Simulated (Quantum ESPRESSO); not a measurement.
# Carriers in WO3, part 2 of 5

Wanted: the gap, valleys, effective masses and constant-relaxation-time transport of WO3.

Quantum ESPRESSO 7.5; DFT PBEsol, scalar-relativistic, plane waves, PseudoDojo stringent norm-conserving pseudopotentials.

So far, gap on the ground-state mesh (eV): step 2 (a first look on a coarse mesh) 0.581.

### 3. Relaxing the structure

Gaps and masses hang on the geometry, which is therefore relaxed at this level first.

Input file relax.in:

```
&CONTROL
  calculation   = 'vc-relax'
  prefix        = 'x'
  outdir        = './tmp'
  pseudo_dir    = './pseudo'
  tprnfor       = .true.
  tstress       = .true.
  forc_conv_thr = 2.0d-05
  etot_conv_thr = 1.0d-07
  nstep         = 40
/
&SYSTEM
  ibrav       = 0
  nat         = 4
  ntyp        = 2
  ecutwfc     = 92.0
  occupations = 'fixed'
  nbnd        = 18
/
&ELECTRONS
  conv_thr         = 1.0d-11
  mixing_beta      = 0.7
  electron_maxstep = 100
/
&IONS
/
&CELL
  press_conv_thr = 0.1
/
ATOMIC_SPECIES
 W     183.8400  W.upf
 O      15.9990  O.upf
CELL_PARAMETERS angstrom
     3.806205000    0.000000000    0.000000000
     0.000000000    3.806205000    0.000000000
     0.000000000    0.000000000    3.806205000
ATOMIC_POSITIONS crystal
 W      0.000000000   0.000000000   0.000000000
 O      0.000000000   0.000000000   0.500000000
 O      0.000000000   0.500000000   0.000000000
 O      0.500000000   0.000000000   0.000000000
K_POINTS automatic
 8 8 8 0 0 0
```

Run with:

```sh
$ OMP_NUM_THREADS=1 mpirun -n 4 pw.x -nk 4 -in relax.in > relax.out
```

The program printed:

```text
[banner, memory and clock lines left out]
Program PWSCF v.7.5

     Message from routine setup:
     using ibrav=0 with symmetry is DISCOURAGED, use correct ibrav instead

     G-vector sticks info

     bravais-lattice index     =            0
     lattice parameter (alat)  =       7.1927  a.u.
     unit-cell volume          =     372.1115 (a.u.)^3
     number of atoms/cell      =            4
     number of atomic types    =            2
     number of electrons       =        32.00
     number of Kohn-Sham states=           18
     kinetic-energy cutoff     =      92.0000  Ry
     charge density cutoff     =     368.0000  Ry
     scf convergence threshold =      1.0E-11
     mixing beta               =       0.7000
     number of iterations used =            8  plain     mixing
     energy convergence thresh.=      1.0E-07
     force convergence thresh. =      2.0E-05
     press convergence thresh. =      1.0E-01
     Exchange-correlation= PBESOL
                           (   1   4  10   8   0   0   0)
     nstep                     =           40

     celldm(1)=   7.192685  celldm(2)=   0.000000  celldm(3)=   0.000000
     celldm(4)=   0.000000  celldm(5)=   0.000000  celldm(6)=   0.000000

     crystal axes: (cart. coord. in units of alat)
               a(1) = (   1.000000   0.000000   0.000000 )
               a(2) = (   0.000000   1.000000   0.000000 )
               a(3) = (   0.000000   0.000000   1.000000 )

     reciprocal axes: (cart. coord. in units 2 pi/alat)
               b(1) = (  1.000000  0.000000  0.000000 )
               b(2) = (  0.000000  1.000000  0.000000 )
               b(3) = (  0.000000  0.000000  1.000000 )

     PseudoPot. # 1 for W  read from file:
     ./pseudo/W.upf
     Pseudo is Norm-conserving + core correction, Zval = 14.0
     Using radial grid of 1396 points,  8 beta functions with:
                l(1) =   0
                l(2) =   0
                l(3) =   1
                l(4) =   1
                l(5) =   2
                l(6) =   2
                l(7) =   3
                l(8) =   3

     PseudoPot. # 2 for O  read from file:
     ./pseudo/O.upf
     Pseudo is Norm-conserving + core correction, Zval =  6.0
     Using radial grid of  936 points,  5 beta functions with:
                l(1) =   0
                l(2) =   0
                l(3) =   1
                l(4) =   1
                l(5) =   2

     atomic species   valence    mass     pseudopotential
     W                14.00   183.84000     W ( 1.00)
     O                 6.00    15.99900     O ( 1.00)

     48 Sym. Ops., with inversion, found

   Cartesian axes

     site n.     atom                  positions (alat units)
         1        W      tau(   1) = (   0.0000000   0.0000000   0.0000000  )
         2        O      tau(   2) = (   0.0000000   0.0000000   0.5000000  )
         3        O      tau(   3) = (   0.0000000   0.5000000   0.0000000  )
         4        O      tau(   4) = (   0.5000000   0.0000000   0.0000000  )

     number of k points=    35
                       cart. coord. in units 2pi/alat
        k(    1) = (   0.0000000   0.0000000   0.0000000), wk =   0.0039062
        k(    2) = (   0.0000000   0.0000000   0.1250000), wk =   0.0234375
        k(    3) = (   0.0000000   0.0000000   0.2500000), wk =   0.0234375
        k(    4) = (   0.0000000   0.0000000   0.3750000), wk =   0.0234375
        k(    5) = (   0.0000000   0.0000000  -0.5000000), wk =   0.0117188
        k(    6) = (   0.0000000   0.1250000   0.1250000), wk =   0.0468750
        k(    7) = (   0.0000000   0.1250000   0.2500000), wk =   0.0937500
        k(    8) = (   0.0000000   0.1250000   0.3750000), wk =   0.0937500
        k(    9) = (   0.0000000   0.1250000  -0.5000000), wk =   0.0468750
        k(   10) = (   0.0000000   0.2500000   0.2500000), wk =   0.0468750
        k(   11) = (   0.0000000   0.2500000   0.3750000), wk =   0.0937500
        k(   12) = (   0.0000000   0.2500000  -0.5000000), wk =   0.0468750
        k(   13) = (   0.0000000   0.3750000   0.3750000), wk =   0.0468750
        k(   14) = (   0.0000000   0.3750000  -0.5000000), wk =   0.0468750
        k(   15) = (   0.0000000  -0.5000000  -0.5000000), wk =   0.0117188
        k(   16) = (   0.1250000   0.1250000   0.1250000), wk =   0.0312500
[...]
Dense  grid:    44299 G-vectors     FFT dimensions: (  45,  45,  45)

     Initial potential from superposition of free atoms

     starting charge      31.9995, renormalised to      32.0000
     Starting wfcs are   22 randomized atomic wfcs

     per-process dynamical memory:    44.5 Mb

     Self-consistent Calculation

     iteration #  1     ecut=    92.00 Ry     beta= 0.70
     Davidson diagonalization with overlap
     ethr =  1.00E-02,  avg # of iterations =  2.0

     total energy              =    -249.81759648 Ry
     estimated scf accuracy    <       1.83701570 Ry

     iteration #  2     ecut=    92.00 Ry     beta= 0.70
     Davidson diagonalization with overlap
     ethr =  5.74E-03,  avg # of iterations =  5.9

     total energy              =    -249.65765032 Ry
     estimated scf accuracy    <       6.67216531 Ry

     iteration #  3     ecut=    92.00 Ry     beta= 0.70
     Davidson diagonalization with overlap
     ethr =  5.74E-03,  avg # of iterations =  4.7

     total energy              =    -250.80425287 Ry
     estimated scf accuracy    <       0.03641504 Ry

     iteration #  4     ecut=    92.00 Ry     beta= 0.70
     Davidson diagonalization with overlap
     ethr =  1.14E-04,  avg # of iterations =  4.9

     total energy              =    -250.81508977 Ry
     estimated scf accuracy    <       0.03737415 Ry

     iteration #  5     ecut=    92.00 Ry     beta= 0.70
     Davidson diagonalization with overlap
     ethr =  1.14E-04,  avg # of iterations =  3.2

     total energy              =    -250.82544281 Ry
     estimated scf accuracy    <       0.00287692 Ry

     iteration #  6     ecut=    92.00 Ry     beta= 0.70
     Davidson diagonalization with overlap
     ethr =  8.99E-06,  avg # of iterations =  4.5

     total energy              =    -250.82492735 Ry
     estimated scf accuracy    <       0.00216686 Ry

     iteration #  7     ecut=    92.00 Ry     beta= 0.70
     Davidson diagonalization with overlap
     ethr =  6.77E-06,  avg # of iterations =  2.9

     total energy              =    -250.82535719 Ry
     estimated scf accuracy    <       0.00001380 Ry

     iteration #  8     ecut=    92.00 Ry     beta= 0.70
     Davidson diagonalization with overlap
     ethr =  4.31E-08,  avg # of iterations =  7.4

[...]
l(7) =   3
                l(8) =   3

     PseudoPot. # 2 for O  read from file:
     ./pseudo/O.upf
     Pseudo is Norm-conserving + core correction, Zval =  6.0
     Using radial grid of  936 points,  5 beta functions with:
                l(1) =   0
                l(2) =   0
                l(3) =   1
                l(4) =   1
                l(5) =   2

     atomic species   valence    mass     pseudopotential
     W                14.00   183.84000     W ( 1.00)
     O                 6.00    15.99900     O ( 1.00)

     48 Sym. Ops., with inversion, found

   Cartesian axes

     site n.     atom                  positions (alat units)
         1        W      tau(   1) = (   0.0000000   0.0000000   0.0000000  )
         2        O      tau(   2) = (   0.0000000   0.0000000   0.4986841  )
         3        O      tau(   3) = (   0.0000000   0.4986841   0.0000000  )
         4        O      tau(   4) = (   0.4986841   0.0000000   0.0000000  )

     number of k points=    35
                       cart. coord. in units 2pi/alat
[...]
k(   28) = (   0.2506597   0.2506597  -0.5013194), wk =   0.0468750
        k(   29) = (   0.2506597   0.3759895   0.3759895), wk =   0.0937500
        k(   30) = (   0.2506597   0.3759895  -0.5013194), wk =   0.0937500
        k(   31) = (   0.2506597  -0.5013194  -0.5013194), wk =   0.0234375
        k(   32) = (   0.3759895   0.3759895   0.3759895), wk =   0.0312500
        k(   33) = (   0.3759895   0.3759895  -0.5013194), wk =   0.0468750
        k(   34) = (   0.3759895  -0.5013194  -0.5013194), wk =   0.0234375
        k(   35) = (  -0.5013194  -0.5013194  -0.5013194), wk =   0.0039062

     Dense  grid:    43819 G-vectors     FFT dimensions: (  45,  45,  45)

     Initial potential from superposition of free atoms

     starting charge      31.9995, renormalised to      32.0000
     Starting wfcs are   22 randomized atomic wfcs

     per-process dynamical memory:    47.2 Mb

     Self-consistent Calculation

[...]
total energy              =    -250.82557334 Ry
[...]
iteration #  9     ecut=    92.00 Ry     beta= 0.70
     Davidson diagonalization with overlap
     ethr =  4.27E-08,  avg # of iterations =  2.1

     total energy              =    -250.82557398 Ry
     estimated scf accuracy    <       0.00000181 Ry

     iteration # 10     ecut=    92.00 Ry     beta= 0.70
     Davidson diagonalization with overlap
     ethr =  5.67E-09,  avg # of iterations =  5.0

     total energy              =    -250.82557483 Ry
     estimated scf accuracy    <       0.00000068 Ry

     iteration # 11     ecut=    92.00 Ry     beta= 0.70
     Davidson diagonalization with overlap
     ethr =  2.13E-09,  avg # of iterations =  1.1

     total energy              =    -250.82557479 Ry
     estimated scf accuracy    <       0.00000022 Ry

     iteration # 12     ecut=    92.00 Ry     beta= 0.70
     Davidson diagonalization with overlap
     ethr =  6.88E-10,  avg # of iterations =  4.7

     total energy              =    -250.82557483 Ry
     estimated scf accuracy    <          1.5E-10 Ry

     iteration # 13     ecut=    92.00 Ry     beta= 0.70
     Davidson diagonalization with overlap
     ethr =  4.68E-13,  avg # of iterations =  9.1

     total energy              =    -250.82557484 Ry
     estimated scf accuracy    <          3.4E-09 Ry

     iteration # 14     ecut=    92.00 Ry     beta= 0.70
     Davidson diagonalization with overlap
     ethr =  4.68E-13,  avg # of iterations =  5.9

     total energy              =    -250.82557484 Ry
     estimated scf accuracy    <          5.1E-11 Ry

     iteration # 15     ecut=    92.00 Ry     beta= 0.70
     Davidson diagonalization with overlap
     ethr =  1.60E-13,  avg # of iterations =  3.8

     total energy              =    -250.82557484 Ry
     estimated scf accuracy    <          1.8E-12 Ry

     iteration # 16     ecut=    92.00 Ry     beta= 0.70
     Davidson diagonalization with overlap
     ethr =  1.00E-13,  avg # of iterations =  1.0

     End of self-consistent calculation

[...]
k = 0.0000 0.2507-0.5013 (  5492 PWs)   bands (ev):

[...]
k = 0.0000 0.3760-0.5013 (  5494 PWs)   bands (ev):

[...]
k = 0.0000-0.5013-0.5013 (  5472 PWs)   bands (ev):

[...]
k = 0.1253 0.1253 0.3760 (  5505 PWs)   bands (ev):

[...]
k = 0.1253 0.1253-0.5013 (  5514 PWs)   bands (ev):

[...]
k = 0.1253 0.2507 0.2507 (  5499 PWs)   bands (ev):

[...]
k = 0.1253 0.2507 0.3760 (  5494 PWs)   bands (ev):

[...]
k = 0.1253 0.2507-0.5013 (  5502 PWs)   bands (ev):

[...]
k = 0.1253 0.3760 0.3760 (  5503 PWs)   bands (ev):

[...]
k = 0.1253 0.3760-0.5013 (  5502 PWs)   bands (ev):

[...]
k = 0.1253-0.5013-0.5013 (  5492 PWs)   bands (ev):

[...]
k = 0.2507 0.2507 0.2507 (  5497 PWs)   bands (ev):

[...]
k = 0.2507 0.2507 0.3760 (  5509 PWs)   bands (ev):

[...]
k = 0.2507 0.2507-0.5013 (  5528 PWs)   bands (ev):

[...]
9.5763  10.6589

          k = 0.2507 0.3760 0.3760 (  5511 PWs)   bands (ev):

[...]
10.3123  10.4232

          k = 0.2507 0.3760-0.5013 (  5524 PWs)   bands (ev):

[...]
10.3771  10.7390

          k = 0.2507-0.5013-0.5013 (  5512 PWs)   bands (ev):

[...]
10.7486  10.7486

          k = 0.3760 0.3760 0.3760 (  5526 PWs)   bands (ev):

   -68.7079 -32.9769 -32.9766 -32.9766 -10.5565 -10.4036 -10.4036  -0.5725
    -0.5725   0.0185   0.8810   0.9357   0.9357   5.7347   5.7347   5.8419
    10.9069  11.0506

          k = 0.3760 0.3760-0.5013 (  5538 PWs)   bands (ev):

   -68.7078 -32.9880 -32.9762 -32.9761 -10.5006 -10.3986 -10.1721  -1.0730
    -0.5675  -0.0863   0.7138   0.7583   0.9313   5.7725   5.8439   5.9261
    11.0059  11.2725

          k = 0.3760-0.5013-0.5013 (  5520 PWs)   bands (ev):

   -68.7078 -32.9874 -32.9874 -32.9756 -10.4447 -10.1666 -10.1666  -1.1693
    -0.9369  -0.2299   0.5600   0.7507   0.7507   5.8869   5.8869   6.0333
    11.3221  11.3221

          k =-0.5013-0.5013-0.5013 (  5520 PWs)   bands (ev):

   -68.7077 -32.9868 -32.9868 -32.9868 -10.1611 -10.1611 -10.1611  -1.1673
    -1.1673  -0.6185   0.5750   0.5750   0.5750   6.0350   6.0350   6.0350
    11.6175  11.6175

     highest occupied, lowest unoccupied level (ev):     6.0350    6.6334

!    total energy              =    -250.82557484 Ry
     estimated scf accuracy    <          3.3E-14 Ry

     The total energy is the sum of the following terms:
     one-electron contribution =    -122.25893796 Ry
     hartree contribution      =      73.40629668 Ry
     xc contribution           =     -57.45825028 Ry
     ewald contribution        =    -144.51468327 Ry

     convergence has been achieved in  16 iterations

     Forces acting on atoms (cartesian axes, Ry/au):

     atom    1 type  1   force =     0.00000000    0.00000000    0.00000000
     atom    2 type  2   force =     0.00000000    0.00000000    0.00000000
     atom    3 type  2   force =     0.00000000    0.00000000    0.00000000
     atom    4 type  2   force =     0.00000000    0.00000000    0.00000000

     Total force =     0.000000     Total SCF correction =     0.000000

     Computing stress (Cartesian axis) and pressure

          total   stress  (Ry/bohr**3)                   (kbar)     P=        0.00
   0.00000001   0.00000000   0.00000000            0.00        0.00        0.00
   0.00000000   0.00000001   0.00000000            0.00        0.00        0.00
   0.00000000   0.00000000   0.00000001            0.00        0.00        0.00

     XML data file, charge density, pseudopotentials, collected wavefunctions
```

Wall time 88 s (4 MPI ranks of Arm Neoverse V2, shared host); peak memory 0.1 GiB.

Relaxation path:

```tsv
step	energy less that of the first step (eV)	largest force (eV/Å)	volume (Å³)
1	0.0000	0.0000	55.14
2	-0.0025	0.0000	54.60
3	-0.0026	0.0000	54.71
4	-0.0026	0.0000	54.71
5	-0.0026	0.0000	54.71
```

```tsv
conventional cell, symmetrised	before	after	change
a (Å)	3.806	3.796	-0.3 %
b (Å)	3.806	3.796	-0.3 %
c (Å)	3.806	3.796	-0.3 %
volume (Å³/atom)	13.79	13.68	-0.8 %
```

The relaxed structure:

```xyz
4
Lattice="3.7962 0.0000 0.0000 0.0000 3.7962 0.0000 0.0000 0.0000 3.7962" Properties=species:S:1:pos:R:3 pbc="T T T"
W     0.0000    0.0000    0.0000
O     0.0000    0.0000    1.8981
O     0.0000    1.8981    0.0000
O     1.8981    0.0000    0.0000
```

Numbers from this step:

- free energy: -3412.6558 eV
- energy per atom: -853.1639 eV
- volume per atom: 13.68 Å³
- pressure: 0 GPa
- gap on the ground-state mesh: 0.5984 eV

The cell shrank by 0.8 % in volume.

(Part 2 of 5 ends here.)

[Launcher and loader lines and one remark on files are left out of these logs.]

[Logs are printed without paths, hosts, clocks, repeated set-up lines and the standing remarks that a program may print on its own settings, such as how far it seeks lower states.]

[Hosts, paths, dates, database ids (printed as entryN), source tags and the programs' standing remarks are cut or masked in the printed files.]
